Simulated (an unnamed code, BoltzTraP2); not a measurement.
# CsH: band edges, effective masses and transport

Aim: where do the bands of CsH have their extrema, how heavy are electrons and holes, and what Seebeck coefficient follows?

Calculated with the unnamed code; DFT PBEsol, scalar-relativistic, plane waves, PAW.

The database entry behind the starting cell differs from later determinations by our own check (0.1 to 0.3 % short, probably kX units), so it need not match the best structure at ambient conditions.

### 1. The starting structure

The structure is cubic, space group Fm-3m (No. 225). The conventional cell has a = 6.376 Å, b = 6.376 Å, c = 6.376 Å, α = 90.00°, β = 90.00°, γ = 90.00°. Nearest to Cs lie 6 H at 3.19 Å. H has 6 Cs at 3.19 Å nearest. Farther neighbours are not listed.

### 2. A first look on a coarse mesh

A cheap first run: it tells metal from semiconductor and sets the mesh and the occupations of what follows.

The input, input.yaml:

```yaml
crystal:
  lattice:
    - [0.0, 3.188, 3.188]
    - [3.188, 0.0, 3.188]
    - [3.188, 3.188, 0.0]
  atoms:
    - { symbol: Cs, position: [0.0, 0.0, 0.0] }
    - { symbol: H, position: [0.5, 0.5, 0.5] }
kpoints:
  mp_grid: { grid: [6, 6, 6] }
hamiltonian:
  xc: pbesol
scf:
  occupations: { method: gaussian, width: 0.05 }
output:
  forces: true
  stress: true
  eigenvalues: true
```

Started as:

```
> dft run input.yaml --threads 2 --pin off --max-ram 5120MiB --backend cpu --events-out ev --progress --plain --runs-dir out
```

Numbers of over 12 decimals in the logs are rounded to 6 here.

The log of the run:

```text
Engine: dft, x86_64-unknown-linux-gnu
Pseudopotentials: kind: paw
Pseudopotential: Cs, paw, valence charge 9, recommended cutoff 420 eV (normal), Cs.paw
Pseudopotential: H, paw, valence charge 1, recommended cutoff 420 eV (normal), H.paw
Functional definition: PBEsol
  exchange = pbesol_x
  correlation = pbesol_c
Crystal: 2 atoms, lattice volume = 64.801 Å³
Basis set: ecut = 420 eV, 1243 PW (Γ), exchange–correlation on 64×64×64 points (8 copies of the dense FFT grid, shifted against one another)
Bands: 9, of which v1, the nominal top of the filled ones, is band 5 counted from 1 (4 counted from 0)
Symmetry: 48 space group operations
Space group: Fm-3m (ITA 225), of the structure as read, at distance tolerance 4.0e-5 Å
k-points: 16 of 216
Non-local potential: Cs, projectors of the file, l = 0: 3, l = 1: 2, l = 2: 2, l = 3: 2
Non-local potential: H, projectors of the file, l = 0: 2, l = 1: 1
PAW form: soft (Blöchl's): semilocal exchange-correlation on the pseudo side does not see the compensation charge
PAW frozen core: Cs, regenerated for the run's functional, and the local potential with it (the file was generated under x = pbe(κ = 0.804, μ = 0.219515), c = pbe(β = 0.066725))
PAW one-centre angular grid: Cs, 194 points (default); XC on 64 Gauss nodes
PAW one-centre angular grid: H, 110 points (default); XC on 64 Gauss nodes
Initial density: superposition of atomic densities (neutral atoms: chi_scale 0, normalization atom), corrected by the library's trained network
Initial wavefunctions: pseudopotential atomic-orbital guess
Functional: x = pbesol(κ = 0.804, μ = 0.123457), c = pbesol(β = 0.046)
SCF iter   1: F=—  HF=-5601.797598 eV  |F-HF|=—  |Δ(HF+E_count)|=         —  Δρ=4.34e-3  dr2=1.27e-2  ethr=1.77e-3  ⟨swp⟩=6.2  Hψ=1207  notcnv=0
preconditioner: auto → none  [insulator: Δε(μ)=2.025 eV  Ē_g=11.354 eV  σ=0.050 eV  W_gap=1.00  n_scr=14 (ndim 8)  ℏωp=13.0 eV  f_vac=0.018  D(μ)=0.00/eV (n_scr^D=0)  ε∞_Penn≈2.3]
SCF iter   2: F=—  HF=-5601.793539 eV  |F-HF|=—  |Δ(HF+E_count)|=   4.06e-3  Δρ=9.09e-4  dr2=4.63e-4  ethr=1.27e-4  ⟨swp⟩=1.9  Hψ=302  notcnv=0
SCF iter   3: F=—  HF=-5601.793481 eV  |F-HF|=—  |Δ(HF+E_count)|=   5.77e-5  Δρ=1.97e-4  dr2=1.79e-5  ethr=4.63e-6  ⟨swp⟩=1.9  Hψ=159  notcnv=0
SCF iter   4: F=—  HF=-5601.793487 eV  |F-HF|=—  |Δ(HF+E_count)|=   5.88e-6  Δρ=4.84e-5  dr2=8.05e-7  ethr=1.79e-7  ⟨swp⟩=2.1  Hψ=221  notcnv=0
iter 5 did not close the SCF: its close was put off for the readings that it lacked (scf_convergence_deferred on its scf_iter line)
SCF iter   5: F=-5601.793487 eV  HF=-5601.793487 eV  |F-HF|=1.32e-8  |Δ(HF+E_count)|=   4.22e-7  Δρ=6.38e-6  dr2=1.98e-8  ethr=8.05e-9  ⟨swp⟩=2.7  Hψ=222  notcnv=0
SCF iter   6: F=-5601.793487 eV  HF=-5601.793487 eV  |F-HF|=3.48e-10  |Δ(HF+E_count)|=   7.48e-9  Δρ=6.49e-7  dr2=2.36e-10  ethr=1.98e-10  ⟨swp⟩=2.2  Hψ=502  notcnv=0
SCF 1 converged in 6 iterations: F = -5601.793487 eV  dr2 = 2.36e-10
  greatest PAW one-centre occupation: 0.927 electrons in one spin orbital (limit 2), on the Cs atom at site 0 (counted from 0), in its partial waves of l = 0
SCF converged after 6 iterations
Free energy (F): -5601.793487 eV
Harris-Foulkes:  -5601.793487 eV  (|F-HF|=3.48e-10)
Internal energy: -5601.793487 eV  (E = F + TS)
E sigma→0 (E₀):  -5601.793487 eV
Fermi energy:    4.305877 eV
--- Per-component energies (eV) ---
  E_band       = -61.114302
  E_kinetic    = 154.916297
  E_local      = -265.802114  (includes V_loc(G=0)·N_el)
  E_nonlocal   = 32.392129
  E_hartree    = 88.541290
  E_xc         = -181.415954
  E_vxc        = -137.490224  (∫ρ·V_xc dr)
  E_paw        = -4983.883518  (= ΣΔE_a)
  E_vpaw       = -22.212079  (= ΣTr[D̂ρ^β])
  E_aug_tail   = -0.001048  (compensation charges beyond the density's cutoff)
  E_ewald      = -446.684729
  E_core_change = 0.144160  (= ΣΔE_core)
  E_smearing   = -0.000000  (= −TS)
  E_closure    = -0.000000  (closes the sum)
  Σ components = -5601.793487   (vs F -5601.793487, Δ=0.00e0)
--- Forces (eV/Å), atoms counted from 1 ---
  atom   1  Cs    -0.00000000     0.00000000    -0.00000000
  atom   2  H      0.00000000     0.00000000     0.00000000
  max |Σ_I F_I| component: 8.38e-31 eV/Å
--- Stress (GPa, compression-positive) ---
       -0.522660      -0.000000      -0.000000
        0.000000      -0.522660       0.000000
       -0.000000       0.000000      -0.522660
  P = ⅓ Tr σ = -0.5227 GPa (-5.227 kbar)
--- Band table (eV; the first three rows and the last of 16) ---
  k-point 0: bands = ["-18.2119", "-4.6491", "-4.6491", "-4.6491", "1.4557", "8.3717", "8.3717", "8.3717", "9.0464"]
  k-point 1: bands = ["-18.1926", "-4.8882", "-4.6731", "-4.6731", "1.8692", "7.4919", "8.5090", "8.5090", "8.8395"]
  k-point 2: bands = ["-18.1535", "-5.3086", "-4.7202", "-4.7202", "2.7191", "6.0755", "8.1550", "8.1550", "9.3934"]
  k-point 15: bands = ["-18.1086", "-5.2668", "-5.0434", "-4.9577", "2.3762", "6.7782", "7.9357", "8.7304", "11.4836"]
```

Elapsed: 0.52 s, on 2 threads of Intel Xeon Platinum 8375C at 2.90GHz (Ice Lake), shared host; peak memory 0.35 GiB; 0.82 s of CPU time.

In the SCF lines HF is the Harris–Foulkes energy and dr2 the Hartree energy of the density residual, in eV; the loop may stop once dr2 is under the threshold and the program's other checks hold. Hψ counts applications of the Hamiltonian.

This step gave:

| Item | Value |
| --- | --- |
| free energy | -5601.7935 eV |
| pressure | -0.5227 GPa |
| energy per atom | -2800.8967 eV |
| volume per atom | 32.40 Å³ |
| VBM k | 0, 0, -0.5 |
| CBM k | 0, 0, -0.5 |
| gap on the ground-state mesh | 2.146 eV |
| direct gap on the ground-state mesh | 2.146 eV |

The cell starts near rest (-0.5 GPa), and the mesh shows a gap of 2.15 eV.

### 3. The cell as tabulated

The cell keeps its given size, so that the results do not carry the functional's error in volume. Symmetry or small forces leave the ions in place.

input.yaml, the sections that differ from step 2:

```yaml
kpoints:
  mp_grid: { grid: [8, 8, 8] }
scf:
  occupations: { method: gaussian, width: 0.02 }
output:
  forces: true
  stress: true
  eigenvalues: true
  populations: true
  write_density: true
  write_potential: true
  elf: true
  volumetric_format: npy
# crystal, hamiltonian: as in step 2
```

The log of the run:

```text
[...]
Crystal: 2 atoms, lattice volume = 64.801 Å³
Basis set: ecut = 420 eV, 1243 PW (Γ), exchange–correlation on 64×64×64 points (8 copies of the dense FFT grid, shifted against one another)
Bands: 9, of which v1, the nominal top of the filled ones, is band 5 counted from 1 (4 counted from 0)
Symmetry: 48 space group operations
[...]
k-points: 29 of 512
[...]
SCF iter   1: F=—  HF=-5601.797679 eV  |F-HF|=—  |Δ(HF+E_count)|=         —  Δρ=4.35e-3  dr2=1.28e-2  ethr=1.77e-3  ⟨swp⟩=6.7  Hψ=2223  notcnv=0
[...]
SCF iter   6: F=-5601.793542 eV  HF=-5601.793542 eV  |F-HF|=3.47e-10  |Δ(HF+E_count)|=   9.01e-9  Δρ=6.38e-7  dr2=2.60e-10  ethr=2.19e-10  ⟨swp⟩=5.9  Hψ=1349  notcnv=0
SCF 1 converged in 6 iterations: F = -5601.793542 eV  dr2 = 2.60e-10
[...]
SCF converged after 6 iterations
Free energy (F): -5601.793542 eV
[...]
Internal energy: -5601.793542 eV  (E = F + TS)
E sigma→0 (E₀):  -5601.793542 eV
Fermi energy:    4.305766 eV
[...]
--- Stress (GPa, compression-positive) ---
       -0.523244       0.000000       0.000000
        0.000000      -0.523244       0.000000
        0.000000      -0.000000      -0.523244
  P = ⅓ Tr σ = -0.5232 GPa (-5.232 kbar)
--- Band table (eV; the first three rows and the last of 29) ---
[...]
--- Löwdin populations: 2 sites ---
  site symbol       q [e]
     0     Cs      8.3250
     1      H      1.5931
  spilling = 0.008194 (of n_electrons = 10.000000)
```

Elapsed: 0.79 s, on 2 threads; peak memory 0.39 GiB.

Numbers from this step:

```
pressure        : -0.5232 GPa
energy per atom : -2800.8968 eV
```

Valence density in the ac plane of the conventional cell at fractional y = 0.000, with atoms of Cs and H within 0.2 Å of it. It is the smooth field of the valence electrons, not physical close to the nuclei.

Ten even steps from '_' (0.0 e/Å³) to '@' (1.2 e/Å³), each cell a mean:
```
--####--______..++##--..____..++%%==
%%%%++::______....::..______..--##%%
**==::________________________..--++
....____________________________....
____________________________________
______________::----::..____________
..__________::++##%%**--..________..
--::______..==%%##**%%**::______..--
@@--..____..**%%--__**%%--______::##
##--..____..++%%==--####--______..++
::..______..--##%%%%%%++::______....
____________..--++**==::____________
______________........______________
____________________________________
--::..__________________________::--
%%**--..________....__________::++##
**%%**::______..----::______..==%%##
__**%%--______::##@@--..____..**%%--
```
Columns run along a (6.4 Å), rows up along c (6.4 Å), edges of the conventional cell, whose origin can differ from the input's. Atoms in or near the plane, at fractional coordinates: Cs at (0.00, 0.00), Cs at (0.50, 0.50), H at (0.50, 0.00), H at (0.00, 0.50).

Electrostatic potential energy in the ac plane of the conventional cell at fractional y = 0.000, with atoms of Cs and H within 0.2 Å of it. With pseudopotentials it is smooth inside the atoms' cores, unlike the true potential.

Ten even steps from '0' (-22 eV) to '9' (8 eV), each cell a mean:
```
100589994179997201
002789999999998400
236899999999998742
778899999999999887
999999988888999999
999998875567899999
999998620014789999
699997300001689997
069997201100589991
179997201100589994
999998400002789999
999998742236899999
999999887778899999
888999999999999988
567899999999998875
014789999999998620
001689997699997300
100589991069997201
```
Columns run along a (6.4 Å; values clipped at the 3rd and 97th percentile), rows up along c (6.4 Å), edges of the conventional cell, whose origin can differ from the input's. Atoms in or near the plane, at fractional coordinates: Cs at (0.00, 0.00), Cs at (0.50, 0.50), H at (0.50, 0.00), H at (0.00, 0.50).

ELF in the ac plane of the conventional cell at fractional y = 0.000, with atoms of Cs and H within 0.2 Å of it. It is the smooth field of the valence electrons, not physical close to the nuclei.

Ten even steps from '_' (0.01) to '@' (1.00), each cell a mean:
```
..++%%##::..##@@@@@@@@@@--..++%%##::
**%%%%**::..**@@@@@@@@%%::__==%%%%##
%%%%##==____--**####**==..__::**%%%%
++++--..______........________::==++
....__________::::--::..__________..
----::____..==**######++::____..::--
@@%%##::__--##%%%%%%%%%%++..__==%%@@
@@@@%%--..++%%%%++==**%%##::..**@@@@
@@@@@@--..++%%**..__==%%##--..##@@@@
@@@@@@--..++%%##::..++%%##::..##@@@@
@@@@%%::__==%%%%##**%%%%**::..**@@@@
##**==..__::**%%%%%%%%##==____--**##
....________::==++++++--..______....
--::..__________......__________::::
####++::____..::------::____..==**##
%%%%%%++..__==%%@@@@%%##::__--##%%%%
==**%%##::..**@@@@@@@@%%--..++%%%%++
__==%%##--..##@@@@@@@@@@--..++%%**..
```
Columns run along a (6.4 Å), rows up along c (6.4 Å), edges of the conventional cell, whose origin can differ from the input's. Atoms in or near the plane, at fractional coordinates: Cs at (0.00, 0.00), Cs at (0.50, 0.50), H at (0.50, 0.00), H at (0.00, 0.50).

### 4. Bands over the whole zone

Transport needs the bands over the whole zone. They are solved at fixed density on 18×18×18 points, with empty bands.

input.yaml, the sections that differ from step 3:

```yaml
kpoints:
  mp_grid: { grid: [8, 8, 8] }
  band_path:
    path:
      - [[0.0, 0.0, 0.0], [0.5, 0.0, 0.5], [0.625, 0.25, 0.625]]
      - [[0.375, 0.375, 0.75], [0.0, 0.0, 0.0], [0.5, 0.5, 0.5], [0.5, 0.25, 0.75], [0.5, 0.0, 0.5]]
    npoints: 8
scf:
  occupations: { method: gaussian, width: 0.01 }
  n_extra_bands: 8
output:
  eigenvalues: true
  boltztrap: { nscf_kmesh: [18, 18, 18] }
checkpoint:
  read: start.run
  write: ck
  compress: false
  write_wavefunctions: false
  write_every: 100000
# crystal, hamiltonian: as in step 3
```

The log of the run:

```text
Warning: checkpoint.read: basis.xc_grid differs: saved 2, current 1 (points along each axis for each point of the dense box; where the key is left out runs that use forces, runs that use the stress, dielectric runs by a finite field, finite-displacement phonons, runs of phonons.displacement_patterns under a GGA or a meta-GGA, phonons by method: dfpt, dielectric runs by the response, runs on support functions, runs on [...]
[...]
Crystal: 2 atoms, lattice volume = 64.801 Å³
Basis set: ecut = 420 eV, 1243 PW (Γ)
Bands: 13, of which v1, the nominal top of the filled ones, is band 5 counted from 1 (4 counted from 0)
Symmetry: 48 space group operations
[...]
k-points: 29 of 512
[...]
iter 1 solved again at ethr=8.64e-7 eV; its pass at ethr=3.10e-3 eV (dr2=8.64e-5 eV) is discarded
SCF iter   1: F=—  HF=-5601.793543 eV  |F-HF|=—  |Δ(HF+E_count)|=         —  Δρ=9.36e-7  dr2=2.53e-10  ethr=8.64e-7  ⟨swp⟩=3.2  Hψ=4050  notcnv=0
eigensolver tolerance schedule: the retry pair's looser diagonalisation over-reported the residual by 342104.83 of it (diagonalisation noise at an unbounded share of the residual, at the tolerance the schedule requests for it); recorded, not acted on — ethr = c·dr2/N_el stays at c = 1.0e-1
[...]
SCF iter   2: F=-5601.793543 eV  HF=-5601.793543 eV  |F-HF|=3.18e-11  |Δ(HF+E_count)|=   3.16e-8  Δρ=6.24e-7  dr2=2.83e-10  ethr=2.53e-12  ⟨swp⟩=5.3  Hψ=1589  notcnv=0
SCF 1 converged in 2 iterations: F = -5601.793543 eV  dr2 = 2.83e-10
[...]
NSCF: frozen V_eff on 50 k-points
[...]
SCF converged after 2 iterations
Free energy (F): -5601.793543 eV
[...]
Internal energy: -5601.793543 eV  (E = F + TS)
E sigma→0 (E₀):  -5601.793543 eV
Fermi energy:    4.305768 eV
[...]
--- Band table (eV; the first three rows and the last of 29) ---
  k-point 0: bands = [... 1 lower, -4.6491, -4.6491, -4.6491, 1.4556, 8.3716, 8.3716, 8.3716, 9.0462, ... 4 higher]
  k-point 1: bands = [... 1 lower, -4.7920, -4.6632, -4.6632, 1.6987, 7.8454, 8.4799, 8.4799, 8.8459, ... 4 higher]
  k-point 2: bands = [... 1 lower, -5.1065, -4.6968, -4.6968, 2.2830, 6.7461, 8.3918, 8.3918, 8.9993, ... 4 higher]
  k-point 28: bands = [... 1 lower, -5.1574, -5.1574, -4.9687, 2.4959, 7.3155, 7.3155, 8.3094, 11.5372, ... 4 higher]
```

It took 2.4 s on 2 threads; peak memory 0.37 GiB.

The electronic bands at the labelled points (eV, zero at the Fermi level of the run; v1 is the highest filled band, c1 the lowest empty one):

```tsv
point	v1	c1	c2	c3	c4
Γ	-2.85	4.07	4.07	4.07	4.74
halfway	-2.09	2.73	3.13	4.88	4.88
X	-2.25	1.99	4.42	6.89	6.93
halfway	-2.13	2.11	4.16	5.93	5.96
U	-1.85	2.27	3.66	5.08	5.52
jump to K	-1.85	2.27	3.66	5.08	5.52
halfway	-1.80	2.48	3.01	4.33	4.87
Γ	-2.85	4.07	4.07	4.07	4.74
halfway	-2.02	2.44	4.09	4.09	4.69
L	-1.07	1.07	3.60	3.60	5.98
halfway	-1.47	1.86	3.33	4.21	6.24
W	-1.81	3.01	3.01	4.00	7.23
halfway	-2.04	2.27	3.93	4.91	7.13
X	-2.25	1.99	4.42	6.89	6.93
```

The electronic bands as a text plot (rows in eV, shown from -2.9 to 5.4 only):

```
    5.2 |       ++       ++   ++ ++++      +   +              +
    4.9 |+    ++                +  ++ ++     ++              +
    4.5 | +  +       +     +     ++  +  +++++          +        +
    4.2 |++++      ++ +++   +++++  ++++++++++         + ++ ++ ++
    3.8 | +++     +      +         +++  +    +++    ++    +  +
    3.5 |  +++            +        ++    ++     +++++++     +
    3.2 |    +++++         +++  +++        +           +++++
    2.8 |     ++              ++                         + +
    2.5 |       ++              +           +           +   +
    2.1 |         ++++++++++++++                       +     ++++
    1.8 |                                    ++       +
    1.4 |                                      +    ++
    1.1 |                                       ++++
    0.8 |
    0.4 |
    0.1 |
   -0.3 |
   -0.6 |
   -1.0 |                                        ***
   -1.3 |                                      **   ***
   -1.6 |                  ******            **        ****
   -2.0 |     *****    ****      **         *              ****
   -2.3 |    *     ****            **      *                   **
   -2.7 |****                        ******
         Γ           X  U|K            Γ         L        W     X
```

The path shows a direct gap of 2.15 eV (valence top at L, conduction bottom at L).

### 5. Curvature at the band edges

The curvature is taken from levels at small steps around each extremum, in 13 directions and at two step lengths.

input.yaml, the sections that differ from step 4:

```yaml
kpoints:
  mp_grid: { grid: [8, 8, 8] }
output:
  eigenvalues: true
  eigenstates:
    kpoints:
      - [0.0, 0.0, -0.5]
      - [0.0, 0.004059088, -0.495940912]
      - [0.004059088, 0.0, -0.495940912]
      - [0.004059088, 0.004059088, -0.5]
      - [0.002870208, 0.002870208, -0.494259583]
      - [-0.002870208, 0.002870208, -0.5]
      - [0.002870208, 0.005740417, -0.497129792]
      - [-0.002870208, 0.0, -0.497129792]
      [... 151 more points cut here ...]
# crystal, hamiltonian, scf, checkpoint: as in step 4
```

The log of the run:

```text
[...]
Crystal: 2 atoms, lattice volume = 64.801 Å³
Basis set: ecut = 420 eV, 1243 PW (Γ)
Bands: 13, of which v1, the nominal top of the filled ones, is band 5 counted from 1 (4 counted from 0)
Symmetry: 48 space group operations
[...]
k-points: 29 of 512
[...]
SCF iter   2: F=-5601.793543 eV  HF=-5601.793543 eV  |F-HF|=3.18e-11  |Δ(HF+E_count)|=   3.16e-8  Δρ=6.24e-7  dr2=2.83e-10  ethr=2.53e-12  ⟨swp⟩=5.3  Hψ=1589  notcnv=0
SCF 1 converged in 2 iterations: F = -5601.793543 eV  dr2 = 2.83e-10
[...]
SCF converged after 2 iterations
Free energy (F): -5601.793543 eV
[...]
Internal energy: -5601.793543 eV  (E = F + TS)
E sigma→0 (E₀):  -5601.793543 eV
Fermi energy:    4.305768 eV
[...]
--- Band table (eV; the first three rows and the last of 29) ---
  k-point 0: bands = [... 1 lower, -4.6491, -4.6491, -4.6491, 1.4556, 8.3716, 8.3716, 8.3716, 9.0462, ... 4 higher]
  k-point 1: bands = [... 1 lower, -4.7920, -4.6632, -4.6632, 1.6987, 7.8454, 8.4799, 8.4799, 8.8459, ... 4 higher]
  k-point 2: bands = [... 1 lower, -5.1065, -4.6968, -4.6968, 2.2830, 6.7461, 8.3918, 8.3918, 8.9993, ... 4 higher]
  k-point 28: bands = [... 1 lower, -5.1574, -5.1574, -4.9687, 2.4959, 7.3155, 7.3155, 8.3094, 11.5372, ... 4 higher]
```

Wall time 1.9 s (2 threads); peak memory 0.39 GiB; 3.5 s of CPU time.

Numbers from this step:

| Quantity | Value |
| --- | --- |
| gap | 2.146 eV |
| least direct gap at the extrema | 2.146 eV |

Principal masses from central differences at 0.008 and 0.03 1/Å; none where several bands meet, where no mass tensor could be fitted or where the gap at the point is too small for a parabola. Band extrema:

```tsv
band	point	k1	k2	k3	valleys in the zone	degeneracy	E - E_VBM (eV)	direct gap there (eV)	m1 (m_e)	m2 (m_e)	m3 (m_e)	DOS mass of one valley (m_e)	conductivity mass (m_e)	non-parabolicity (1/eV)
conduction	L	0	0	-0.5	4	1	2.146	2.146	0.367	0.507	0.507	0.455	0.449	-
conduction	X	0	-0.5	-0.5	3	1	3.058	4.233	0.801	0.801	1.2	0.915	0.9	-
valence	L	0	0	-0.5	4	1	0	2.146	0.468	0.869	0.869	0.707	0.676	-
```

Cartesian directions of the cell. Directional masses, by row:

```tsv
band	point	branch from the edge	offset from the edge (eV)	m along 100 (m_e)	m along 010 (m_e)	m along 001 (m_e)	m along 110 (m_e)	m along 101 (m_e)	m along 011 (m_e)	m along 111 (m_e)
conduction	L	1	0	0.45	0.45	0.45	0.404	0.507	0.507	0.486
conduction	X	1	0	1.2	0.799	0.799	0.959	0.959	0.802	0.9
valence	L	1	0	0.679	0.679	0.679	0.553	0.868	0.868	0.793
```

The band alignment (eV, zero at the valence-band maximum):

```tsv
	energy (eV)
conduction L	2.15
conduction X	3.06
valence L	0.00
```

The refined gap is 2.146 eV, within a few meV of the value on the ground-state mesh. Spin–orbit coupling is left out, and with these heavy atoms it can move the edges and change the masses.

(Continued in part 2 of 2.)

[Launcher and loader lines and one remark on files are left out of these logs.]

[Logs are printed without paths, hosts, clocks, repeated set-up lines and the standing remarks that a program may print on its own settings, such as how far it seeks lower states.]

[Hosts, paths, dates, database ids (printed as entryN), source tags and the programs' standing remarks are cut or masked in the printed files.]
